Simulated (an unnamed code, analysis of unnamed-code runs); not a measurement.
# A hop of O in YScO3 (Pnma), charge 0

How high is the barrier when O changes place in YScO3 (Pnma)? The case: O_i by the interstitialcy path, charge 0, in a cell of 40 host atoms with 1 O put in.

Method: plane-wave PAW DFT, LDA; nudged elastic band between two relaxed defect structures, in the unnamed code.

### 1. Starting point

The cell holds 41 atoms: 8 Y, 8 Sc and 25 O. Its edges and angles: a = 9.434 Å, b = 7.769 Å, c = 9.607 Å, α = 64.8°, β = 48.2°, γ = 67.1°. It derives from YScO3 (space group Pnma). Nearest the centre at fractional (0.049, 0.697, 0.147): O18 at 0.94 Å, O41 at 0.94 Å, Y7 at 1.97 Å, Y3 at 2.16 Å, Sc10 at 2.20 Å, O26 at 2.23 Å, O29 at 2.39 Å, O21 at 2.59 Å.

Structure file:

```xyz
41
Lattice="0.0000 7.7756 5.3416 5.6413 0.0000 5.3416 5.6413 7.7756 0.0000" Properties=species:S:1:pos:R:3 pbc="T T T"
Y     5.2743    5.8317    5.2329
Y     5.2743   13.6074    5.2329
Y     3.1877    1.9439    2.5621
Y     8.8291    9.7196    7.9037
Y     2.4536    5.8317    2.7795
Y     8.0949   13.6074    8.1212
Y     6.0084    1.9439    5.4503
Y     6.0084    9.7196    5.4503
Sc    5.6413    7.7756    2.6708
Sc    5.6413    7.7756    8.0124
Sc    2.8207    3.8878    0.0000
Sc    2.8207    3.8878    5.3416
Sc    8.4620    7.7756    5.3416
Sc    2.8207    7.7756    5.3416
Sc    5.6413    3.8878    2.6708
Sc    0.0000    3.8878    2.6708
O     5.3251    9.7196    3.3640
O     5.3251    9.7196    8.7056
O     4.5466    3.3604    6.3613
O     4.5466   11.1361    6.3613
O    10.1880    8.3030    6.3613
O     4.5466    8.3030    6.3613
O     3.9154    4.4152    3.6905
O     9.5568   12.1909    9.0321
O     3.9154    7.2482    3.6905
O     9.5568   15.0239    9.0321
O     8.7783    5.8317    6.0348
O     3.1369    5.8317    6.0348
O     8.1458    9.7196    4.6484
O     2.5044    9.7196    4.6484
O     1.7259    3.3604    1.6511
O     7.3673   11.1361    6.9927
O     1.7259    0.5274    1.6511
O     7.3673    8.3030    6.9927
O     6.7361    4.4152    4.3219
O     6.7361   12.1909    4.3219
O     6.7361    7.2482    4.3219
O     1.0947    7.2482    4.3219
O     5.9576    5.8317    1.9776
O     5.9576    5.8317    7.3192
O     4.1897    1.0997    4.6051
```

The cell's shortest repeat is 7.8 Å.

### 2. Relaxation of the start point, charge 0

A barrier is counted from a minimum, so both ends are relaxed first. Small random displacements break the symmetry of the ideal sites, so that the defect can distort if it gains by it. A width of 0.01 eV lets levels that lie close at the Fermi energy share an electron.

A first try with fixed occupations did not converge, so this run has a small smearing.

q0.start_smeared/input.yaml

```yaml
crystal:
  lattice:
    - [0.0, 7.77564706, 5.34161926]
    - [5.64134763, 0.0, 5.34161926]
    - [5.64134763, 7.77564706, 0.0]
  atoms:
    - { symbol: "Y", position: [0.39735706, 0.58228854, 0.35264294] }
    - { symbol: "Y", position: [0.89735706, 0.08228854, 0.85264294] }
    - { symbol: "Y", position: [0.08228854, 0.39735706, 0.16771146] }
    - { symbol: "Y", position: [0.58228854, 0.89735706, 0.66771146] }
    - { symbol: "Y", position: [0.41771146, 0.10264294, 0.33228854] }
    - { symbol: "Y", position: [0.91771146, 0.60264294, 0.83228854] }
    - { symbol: "Y", position: [0.10264294, 0.91771146, 0.14735706] }
    - { symbol: "Y", position: [0.60264294, 0.41771146, 0.64735706] }
    - { symbol: Sc, position: [0.25, 0.25, 0.75] }
    - { symbol: Sc, position: [0.75, 0.75, 0.25] }
    - { symbol: Sc, position: [0.0, 0.0, 0.5] }
    - { symbol: Sc, position: [0.5, 0.5, 0.0] }
    - { symbol: Sc, position: [0.25, 0.75, 0.75] }
    - { symbol: Sc, position: [0.75, 0.25, 0.25] }
    - { symbol: Sc, position: [0.0, 0.5, 0.5] }
    - { symbol: Sc, position: [0.5, 0.0, 0.0] }
    - { symbol: O, position: [0.4679132, 0.16185626, 0.7820868] }
    - { symbol: O, position: [0.9679132, 0.66185626, 0.2820868] }
    - { symbol: O, position: [0.40856091, 0.7823334, 0.02361216] }
    - { symbol: O, position: [0.90856091, 0.2823334, 0.52361216] }
    - { symbol: O, position: [0.22638784, 0.96450647, 0.84143909] }
    - { symbol: O, position: [0.72638784, 0.46450647, 0.34143909] }
    - { symbol: O, position: [0.2823334, 0.40856091, 0.28549353] }
    - { symbol: O, position: [0.7823334, 0.90856091, 0.78549353] }
    - { symbol: O, position: [0.46450647, 0.22638784, 0.4676666] }
    - { symbol: O, position: [0.96450647, 0.72638784, 0.9676666] }
    - { symbol: O, position: [0.16185626, 0.9679132, 0.58814374] }
    - { symbol: O, position: [0.66185626, 0.4679132, 0.08814374] }
    - { symbol: O, position: [0.33814374, 0.5320868, 0.91185626] }
    - { symbol: O, position: [0.83814374, 0.0320868, 0.41185626] }
    - { symbol: O, position: [0.2176666, 0.09143909, 0.21450647] }
    - { symbol: O, position: [0.7176666, 0.59143909, 0.71450647] }
    - { symbol: O, position: [0.03549353, 0.27361216, 0.0323334] }
    - { symbol: O, position: [0.53549353, 0.77361216, 0.5323334] }
    - { symbol: O, position: [0.09143909, 0.7176666, 0.47638784] }
    - { symbol: O, position: [0.59143909, 0.2176666, 0.97638784] }
    - { symbol: O, position: [0.27361216, 0.53549353, 0.65856091] }
    - { symbol: O, position: [0.77361216, 0.03549353, 0.15856091] }
    - { symbol: O, position: [0.0320868, 0.33814374, 0.7179132] }
    - { symbol: O, position: [0.5320868, 0.83814374, 0.2179132] }
    - { symbol: O, position: [0.130433, 0.731682, 0.01099] }
basis:
  ecutwfc: 420
  xc_grid: 2
hamiltonian:
  xc: lda
kpoints:
  mp_grid: { grid: [1, 1, 1] }
scf:
  occupations: { method: fermi_dirac, width: 0.01 }
  max_iter: 60
output:
  forces: true
relax:
  f_tol: 0.02
  max_steps: 70
  random_displacement: { amplitude: 0.03, seed: 7903 }
```

Launch:

```console
> dft run input.yaml --threads 4 --pin off --max-ram 7536MiB --backend cpu --events-out ev --progress --plain --runs-dir out
```

Numbers of over 12 decimals in the logs are rounded to 6 here.

The log of the run:

```text
[... repeated set-up lines and file paths are left out, and long positions are rounded to six places ...]
The last accepted step is kept in <dir> (removed where the run ends without a failure and the disk answers)
Engine: dft, aarch64-unknown-linux-gnu
Pseudopotentials: kind: paw
Pseudopotential: Y, paw, valence charge 11, recommended cutoff 420 eV (normal), Y.paw
Pseudopotential: Sc, paw, valence charge 11, recommended cutoff 420 eV (normal), Sc.paw
Pseudopotential: O, paw, valence charge 6, recommended cutoff 420 eV (normal), O.paw
Functional definition: SPW92
  exchange = slater_x
  correlation = pw_c
Crystal: 41 atoms, lattice volume = 468.622 Å³
Basis set: ecut = 420 eV, 9099 PW (Γ), exchange–correlation on 128×108×144 points (8 copies of the dense FFT grid, shifted against one another)
Bands: 204, of which v1, the nominal top of the filled ones, is band 163 counted from 1 (162 counted from 0)
Symmetry: 1 space group operations
k-points: 1
Non-local potential: Y, projectors of the file, l = 0: 3, l = 1: 2, l = 2: 2, l = 3: 1
Non-local potential: Sc, projectors of the file, l = 0: 3, l = 1: 2, l = 2: 3, l = 3: 1
Non-local potential: O, projectors of the file, l = 0: 2, l = 1: 2, l = 2: 1
PAW form: soft (Blöchl's): semilocal exchange-correlation on the pseudo side does not see the compensation charge
PAW frozen core: Y, regenerated for the run's functional, and the local potential with it (the file was generated under x = pbe(κ = 0.804, μ = 0.219515), c = pbe(β = 0.066725))
PAW frozen core: Sc, regenerated for the run's functional, and the local potential with it (the file was generated under x = pbe(κ = 0.804, μ = 0.219515), c = pbe(β = 0.066725))
PAW frozen core: O, regenerated for the run's functional, and the local potential with it (the file was generated under x = pbe(κ = 0.804, μ = 0.219515), c = pbe(β = 0.066725))
PAW one-centre angular grid: Y, 590 points (default); XC on 64 Gauss nodes
PAW one-centre angular grid: Sc, 590 points (default); XC on 64 Gauss nodes
PAW one-centre angular grid: O, 110 points (default); XC on 64 Gauss nodes
Initial density: superposition of atomic densities (neutral atoms: chi_scale 0, normalization atom), corrected by the library's trained network
Initial wavefunctions: pseudopotential atomic-orbital guess
Functional: x = slater, c = lda
SCF iter   1: F=—  HF=-60636.081544 eV  |F-HF|=—  |Δ(HF+E_count)|=         —  Δρ=3.33e-2  dr2=4.08e0  ethr=1.77e-3  ⟨swp⟩=5.0  Hψ=741  notcnv=0  defer=31
preconditioner: auto → Resta (q_TF=auto, 2.568 Å⁻¹)  ε∞=4.1  [insulator: Δε(μ)=0.230 eV  Ē_g=16.682 eV  σ=0.010 eV  W_gap=1.00  n_scr=126 (ndim 8)  ℏωp=29.4 eV  f_vac=0.000  D(μ)=0.00/eV (n_scr^D=0)  ε∞_Penn≈4.1]
SCF iter   2: F=—  HF=-60635.731566 eV  |F-HF|=—  |Δ(HF+E_count)|=   3.50e-1  Δρ=3.63e-2  dr2=3.10e0  ethr=1.25e-3  ⟨swp⟩=2.0  Hψ=343  notcnv=0  defer=32
SCF iter   3: F=—  HF=-60635.456820 eV  |F-HF|=—  |Δ(HF+E_count)|=   2.75e-1  Δρ=2.35e-2  dr2=1.54e0  ethr=9.52e-4  ⟨swp⟩=2.0  Hψ=174  notcnv=0  defer=32
SCF iter   4: F=—  HF=-60635.368780 eV  |F-HF|=—  |Δ(HF+E_count)|=   8.80e-2  Δρ=1.13e-2  dr2=2.12e-1  ethr=4.73e-4  ⟨swp⟩=1.0  Hψ=172  notcnv=0  defer=32
SCF iter   5: F=—  HF=-60635.374682 eV  |F-HF|=—  |Δ(HF+E_count)|=   5.90e-3  Δρ=2.21e-2  dr2=7.27e-1  ethr=6.52e-5  ⟨swp⟩=1.0  Hψ=235  notcnv=0  defer=32  recentre
SCF iter   6: F=—  HF=-60635.390814 eV  |F-HF|=—  |Δ(HF+E_count)|=   1.61e-2  Δρ=2.32e-2  dr2=1.39e0  ethr=6.52e-5  ⟨swp⟩=2.0  Hψ=182  notcnv=0  defer=32
SCF iter   7: F=—  HF=-60635.347704 eV  |F-HF|=—  |Δ(HF+E_count)|=   4.31e-2  Δρ=8.18e-3  dr2=1.78e-1  ethr=6.52e-5  ⟨swp⟩=1.0  Hψ=172  notcnv=0  defer=32
SCF iter   8: F=—  HF=-60635.356027 eV  |F-HF|=—  |Δ(HF+E_count)|=   8.32e-3  Δρ=1.72e-2  dr2=7.15e-1  ethr=5.46e-5  ⟨swp⟩=1.0  Hψ=172  notcnv=0  defer=32  recentre
SCF iter   9: F=—  HF=-60635.347653 eV  |F-HF|=—  |Δ(HF+E_count)|=   8.37e-3  Δρ=8.22e-3  dr2=1.55e-1  ethr=5.46e-5  ⟨swp⟩=1.0  Hψ=172  notcnv=0  defer=32
SCF iter  10: F=—  HF=-60635.346791 eV  |F-HF|=—  |Δ(HF+E_count)|=   8.62e-4  Δρ=7.43e-3  dr2=1.35e-1  ethr=4.75e-5  ⟨swp⟩=1.0  Hψ=172  notcnv=0  defer=32
SCF iter  11: F=—  HF=-60635.345075 eV  |F-HF|=—  |Δ(HF+E_count)|=   1.72e-3  Δρ=3.45e-3  dr2=2.88e-2  ethr=4.14e-5  ⟨swp⟩=1.0  Hψ=172  notcnv=0  defer=32
SCF iter  12: F=—  HF=-60635.344694 eV  |F-HF|=—  |Δ(HF+E_count)|=   3.81e-4  Δρ=4.10e-4  dr2=3.67e-4  ethr=8.83e-6  ⟨swp⟩=1.0  Hψ=172  notcnv=0  defer=32
SCF iter  13: F=—  HF=-60635.345854 eV  |F-HF|=—  |Δ(HF+E_count)|=   1.16e-3  Δρ=1.87e-4  dr2=7.49e-5  ethr=1.12e-7  ⟨swp⟩=1.0  Hψ=204  notcnv=0  defer=32
SCF iter  14: F=—  HF=-60635.345852 eV  |F-HF|=—  |Δ(HF+E_count)|=   1.83e-6  Δρ=8.00e-5  dr2=1.30e-5  ethr=2.30e-8  ⟨swp⟩=1.0  Hψ=172  notcnv=0  defer=32
SCF iter  15: F=-60635.345850 eV  HF=-60635.345852 eV  |F-HF|=2.07e-6  |Δ(HF+E_count)|=   3.15e-7  Δρ=2.86e-5  dr2=2.44e-6  ethr=3.07e-9  ⟨swp⟩=3.0  Hψ=446  notcnv=0
SCF 1 converged in 15 iterations: F = -60635.345850 eV  dr2 = 2.44e-6
  greatest PAW one-centre occupation: 0.998 electrons in one spin orbital (limit 2), on the Sc atom at site 10 (counted from 0), in its partial waves of l = 0
relax step   1: F+E_penalty+E_count = -60635.34584997 eV  Δ(F+E_penalty+E_count) = +0.000e0 eV  max|allowed force component| = 3.635e0 eV/Å  Δτ_max = 0.0000 Å  (15 SCF iters, dr2 threshold 1.00e-5 eV, accepted)
[... the SCF cycles and remarks between the steps are left out from here to the last step ...]
relax step   2: F+E_penalty+E_count = -60637.28353770 eV  Δ(F+E_penalty+E_count) = -1.938e0 eV  max|allowed force component| = 1.374e0 eV/Å  Δτ_max = 0.1994 Å  (14 SCF iters, dr2 threshold 1.00e-4 eV, accepted)
relax step   3: F+E_penalty+E_count = -60638.16761952 eV  Δ(F+E_penalty+E_count) = -8.841e-1 eV  max|allowed force component| = 2.264e0 eV/Å  Δτ_max = 0.2000 Å  (8 SCF iters, dr2 threshold 1.00e-4 eV, accepted)
relax step   4: F+E_penalty+E_count = -60638.74938043 eV  Δ(F+E_penalty+E_count) = -5.818e-1 eV  max|allowed force component| = 1.891e0 eV/Å  Δτ_max = 0.1994 Å  (6 SCF iters, dr2 threshold 1.00e-4 eV, accepted)
relax step   5: F+E_penalty+E_count = -60639.19210869 eV  Δ(F+E_penalty+E_count) = -4.427e-1 eV  max|allowed force component| = 1.141e0 eV/Å  Δτ_max = 0.1909 Å  (6 SCF iters, dr2 threshold 1.00e-4 eV, accepted)
relax step   6: F+E_penalty+E_count = -60639.84650629 eV  Δ(F+E_penalty+E_count) = -6.544e-1 eV  max|allowed force component| = 1.520e0 eV/Å  Δτ_max = 0.2000 Å  (6 SCF iters, dr2 threshold 1.00e-4 eV, accepted)
relax step   7: F+E_penalty+E_count = -60640.25337982 eV  Δ(F+E_penalty+E_count) = -4.069e-1 eV  max|allowed force component| = 8.752e-1 eV/Å  Δτ_max = 0.1961 Å  (6 SCF iters, dr2 threshold 1.00e-4 eV, accepted)
relax step   8: F+E_penalty+E_count = -60640.49856897 eV  Δ(F+E_penalty+E_count) = -2.452e-1 eV  max|allowed force component| = 4.403e-1 eV/Å  Δτ_max = 0.2000 Å  (6 SCF iters, dr2 threshold 1.00e-4 eV, accepted)
relax step   9: F+E_penalty+E_count = -60640.59596226 eV  Δ(F+E_penalty+E_count) = -9.739e-2 eV  max|allowed force component| = 8.043e-1 eV/Å  Δτ_max = 0.1772 Å  (6 SCF iters, dr2 threshold 4.91e-5 eV, accepted)
relax step  10: F+E_penalty+E_count = -60640.61023545 eV  Δ(F+E_penalty+E_count) = -1.427e-2 eV  max|allowed force component| = 5.844e-1 eV/Å  Δτ_max = 0.1358 Å  (6 SCF iters, dr2 threshold 1.00e-4 eV, accepted)
relax step  11: F+E_penalty+E_count = -60640.68493955 eV  Δ(F+E_penalty+E_count) = -7.470e-2 eV  max|allowed force component| = 1.207e-1 eV/Å  Δτ_max = 0.1020 Å  (6 SCF iters, dr2 threshold 1.00e-4 eV, accepted)
relax step  12: F+E_penalty+E_count = -60640.69656975 eV  Δ(F+E_penalty+E_count) = -1.163e-2 eV  max|allowed force component| = 7.090e-2 eV/Å  Δτ_max = 0.0660 Å  (6 SCF iters, dr2 threshold 9.10e-7 eV, accepted)
relax step  13: F+E_penalty+E_count = -60640.69894436 eV  Δ(F+E_penalty+E_count) = -2.375e-3 eV  max|allowed force component| = 2.187e-2 eV/Å  Δτ_max = 0.0246 Å  (6 SCF iters, accepted)
SCF iter   1: F=—  HF=-60640.698038 eV  |F-HF|=—  |Δ(HF+E_count)|=         —  Δρ=6.49e-4  dr2=5.80e-4  ethr=1.18e-6  ⟨swp⟩=3.0  Hψ=375  notcnv=0  defer=33
SCF iter   2: F=—  HF=-60640.697955 eV  |F-HF|=—  |Δ(HF+E_count)|=   8.31e-5  Δρ=3.17e-4  dr2=1.37e-4  ethr=1.78e-7  ⟨swp⟩=2.0  Hψ=287  notcnv=0  defer=33
SCF iter   3: F=—  HF=-60640.697932 eV  |F-HF|=—  |Δ(HF+E_count)|=   2.37e-5  Δρ=3.20e-5  dr2=3.32e-6  ethr=4.21e-8  ⟨swp⟩=2.0  Hψ=292  notcnv=0  defer=33
SCF iter   4: F=—  HF=-60640.699099 eV  |F-HF|=—  |Δ(HF+E_count)|=   1.17e-3  Δρ=8.97e-6  dr2=2.93e-7  ethr=1.02e-9  ⟨swp⟩=2.0  Hψ=245  notcnv=0  defer=33
iter 5 did not close the SCF: its close was put off for the readings that it lacked (scf_convergence_deferred on its scf_iter line)
SCF iter   5: F=-60640.699099 eV  HF=-60640.699099 eV  |F-HF|=1.34e-8  |Δ(HF+E_count)|=   4.69e-8  Δρ=2.90e-6  dr2=2.68e-8  ethr=9.00e-11  ⟨swp⟩=2.0  Hψ=269  notcnv=0  defer=33
SCF iter   6: F=-60640.699099 eV  HF=-60640.699099 eV  |F-HF|=4.37e-10  |Δ(HF+E_count)|=   2.98e-9  Δρ=5.76e-7  dr2=1.29e-9  ethr=8.22e-12  ⟨swp⟩=2.0  Hψ=496  notcnv=0
SCF 14 converged in 6 iterations: F = -60640.699099 eV  dr2 = 1.29e-9
relax step  14: F+E_penalty+E_count = -60640.69909936 eV  Δ(F+E_penalty+E_count) = -1.550e-4 eV  max|allowed force component| = 6.264e-3 eV/Å  Δτ_max = 0.0054 Å  (6 SCF iters, accepted)
SCF converged after 6 iterations
Free energy (F): -60640.699099 eV
Harris-Foulkes:  -60640.699099 eV  (|F-HF|=4.37e-10)
Internal energy: -60640.699099 eV  (E = F + TS)
E sigma→0 (E₀):  -60640.699099 eV
Fermi energy:    12.119796 eV
--- Per-component energies (eV) ---
  E_band       = -1356.170569
  E_kinetic    = 8978.398833
  E_local      = -16604.058707  (includes V_loc(G=0)·N_el)
  E_nonlocal   = 2334.546424
  E_hartree    = 5623.121465
  E_xc         = -4063.022061
  E_vxc        = -5015.577174  (∫ρ·V_xc dr)
  E_paw        = -32746.086713  (= ΣΔE_a)
  E_vpaw       = -2295.785509  (= ΣTr[D̂ρ^β])
  E_aug_tail   = 0.062999  (compensation charges beyond the density's cutoff)
  E_ewald      = -24171.160444
  E_core_change = 7.499106  (= ΣΔE_core)
  E_smearing   = -0.000000  (= −TS)
  E_closure    = -0.000000  (closes the sum)
  Σ components = -60640.699099   (vs F -60640.699099, Δ=0.00e0)
--- Forces (eV/Å), atoms counted from 1 ---
  atom   1  Y     -0.00069166    -0.00012805     0.00060722
  atom   2  Y     -0.00150900     0.00155293     0.00087875
  atom   3  Y     -0.00233483     0.00002354    -0.00175510
  [... 3 atoms left out ...]
  atom   7  Y      0.00166665    -0.00042354     0.00626377
  [... 2 atoms left out ...]
  atom  10  Sc     0.00078735    -0.00360614    -0.00007174
  [... 2 atoms left out ...]
  atom  13  Sc    -0.00207333    -0.00097987     0.00085467
  [... 1 atom left out ...]
  atom  15  Sc    -0.00010248     0.00564893    -0.00340405
  [... 2 atoms left out ...]
  atom  18  O      0.00413676    -0.00449782    -0.00331141
  [... 2 atoms left out ...]
  atom  21  O     -0.00019365    -0.00075766     0.00075125
  [... 4 atoms left out ...]
  atom  26  O      0.00133211     0.00122744    -0.00038396
  [... 2 atoms left out ...]
  atom  29  O      0.00008612    -0.00064038     0.00048615
  [... 11 atoms left out ...]
  atom  41  O     -0.00130009     0.00076972    -0.00278522
  max |Σ_I F_I| component: 5.47e-6 eV/Å
--- Relaxed structure (14 steps of the walk, 14 accepted, 0 SCFs on fresh bases) ---
  F+E_penalty+E_count = -60640.69909936 eV   max|allowed force component| = 6.264e-3 eV/Å
  atoms:
    - { symbol: Y, position: [0.398735, 0.588782, 0.343704] }
    - { symbol: Y, position: [0.903068, 0.084245, 0.848270] }
    - { symbol: Y, position: [0.086052, 0.373568, 0.160948] }
    [... 3 atoms left out ...]
    - { symbol: Y, position: [0.107866, 0.933292, 0.139095] }
    [... 2 atoms left out ...]
    - { symbol: Sc, position: [0.757505, 0.750499, 0.234150] }
    [... 2 atoms left out ...]
    - { symbol: Sc, position: [0.247641, 0.748074, 0.753079] }
    [... 1 atom left out ...]
    - { symbol: Sc, position: [0.012831, 0.495061, 0.489566] }
    [... 2 atoms left out ...]
    - { symbol: O, position: [0.867561, 0.696315, 0.379532] }
    [... 2 atoms left out ...]
    - { symbol: O, position: [0.229394, 0.966795, 0.835694] }
    [... 4 atoms left out ...]
    - { symbol: O, position: [0.957610, 0.738932, 0.950147] }
    [... 2 atoms left out ...]
    - { symbol: O, position: [0.341026, 0.520957, 0.905929] }
    [... 11 atoms left out ...]
    - { symbol: O, position: [0.048488, 0.653833, 0.198323] }
```

Run time: 27 s. Hardware: 4 threads of Arm Neoverse V2, shared host; peak memory 0.62 GiB; 97 s of CPU time.

Relaxation path:

| step | energy less that of the first step (eV) | largest force component (eV/Å) |
| --- | --- | --- |
| 1 | 0.0000 | 3.6349 |
| 2 | -1.9377 | 1.3745 |
| 3 | -2.8218 | 2.2642 |
| 4 | -3.4035 | 1.8914 |
| 5 | -3.8463 | 1.1412 |
| 6 | -4.5007 | 1.5202 |
| 7 | -4.9075 | 0.8752 |
| 8 | -5.1527 | 0.4403 |
| 9 | -5.2501 | 0.8043 |
| 10 | -5.2644 | 0.5844 |
| 11 | -5.3391 | 0.1207 |
| 12 | -5.3507 | 0.0709 |
| 13 | -5.3531 | 0.0219 |
| 14 | -5.3532 | 0.0063 |

The atoms that moved most (Å, from the sites as typed, ahead of the random displacement, the mean shift of all atoms taken out):

| atom | dx | dy | dz | length |
| --- | --- | --- | --- | --- |
| O41 | 0.621 | 0.822 | -0.854 | 1.338 |
| O18 | 0.748 | -0.020 | -0.352 | 0.827 |
| Y3 | -0.169 | -0.020 | -0.107 | 0.201 |
| O26 | -0.025 | -0.187 | 0.030 | 0.191 |
| O30 | 0.058 | -0.021 | 0.140 | 0.153 |
| O23 | -0.024 | 0.145 | 0.029 | 0.149 |
| O20 | -0.066 | -0.067 | 0.095 | 0.134 |
| O24 | -0.078 | -0.105 | 0.001 | 0.131 |

Neighbours of O41 at the end:

| atom | distance (Å) |
| --- | --- |
| O18 | 1.463 |
| Y7 | 2.195 |
| Y3 | 2.212 |
| Sc10 | 2.361 |
| Sc15 | 2.364 |
| O29 | 2.546 |
| O26 | 2.792 |
| O23 | 2.794 |

Among the atoms that came to bonding distance: O18–O41 1.46 Å (from 1.88).

Numbers from this step:

| Item | Value |
| --- | --- |
| free energy | -60640.6991 eV |
| largest move from the ideal geometry of this structure, a common shift of the far atoms taken out | 1.389 Å |

The relaxation gained 5.353 eV and ended with a largest force component of 0.0063 eV/Å.

(Part 1 of 4 ends here.)

[Logs are printed without paths, hosts, clocks, repeated set-up lines and the standing remarks that a program may print on its own settings, such as how far it seeks lower states.]

[Hosts, paths, dates, database ids (printed as entryN), source tags and the programs' standing remarks are cut or masked in the printed files.]
